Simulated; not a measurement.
Records of electronic-structure calculations.

```
λ, α²F and ρ(T) of Ir (Fm-3m)
1.0
     0.00000    1.93572    1.93572
     1.93572    0.00000    1.93572
     1.93572    1.93572    0.00000
Ir
1
Direct
  0.00000 0.00000 0.00000
# method: DFT PBE, scalar-relativistic, plane waves, PAW
# program: unnamed code
# settings of one run: cutoff 420 eV, 18×18×18 k-mesh, Methfessel-Paxton occupations, smearing width 0.2 eV, 24×24×24 scattering mesh, 6×6×6 q-mesh
# cost: 8 runs, 17 min in all on 4 threads of Intel Xeon Platinum 8488C (Sapphire Rapids), shared host (the runs of this entry)
# notes: The resistivity is not converged: the component that moves most changes by 14 % between the two finest meshes at 300 K. No spin–orbit coupling, which matters for Ir. In the run quoted no mode is imaginary at the wavevectors of the 6×6×6 mesh; wavevectors off that mesh are interpolated. Only scattering by harmonic phonons counts; impurities, grain boundaries and thermal expansion are left out.
# run: PBE, q 6×6×6, k 18×18×18, scattering 24×24×24
# coupling constant λ: 0.409
# log mean phonon energy ħω_log: 17.3 meV
# states at the Fermi level: 0.464 states/eV/spin/cell
# resistivity at 300 K: 4.93 μΩ cm
# Drude plasma energy: 10.3 eV
# resistivity times mean free path: 3.83 × 10⁻¹⁶ Ω m²
# Hall coefficient at 300 K: 4.4 × 10⁻¹¹ m³/C
# change between its two finest scattering meshes: λ 4 %, resistivity at 300 K 14 %
# time of that run: 12 min
```

[Logs are printed without paths, hosts, clocks, repeated set-up lines and the standing remarks that a program may print on its own settings, such as how far it seeks lower states.]

[Hosts, paths, dates, database ids (printed as entryN), source tags and the programs' standing remarks are cut or masked in the printed files.]
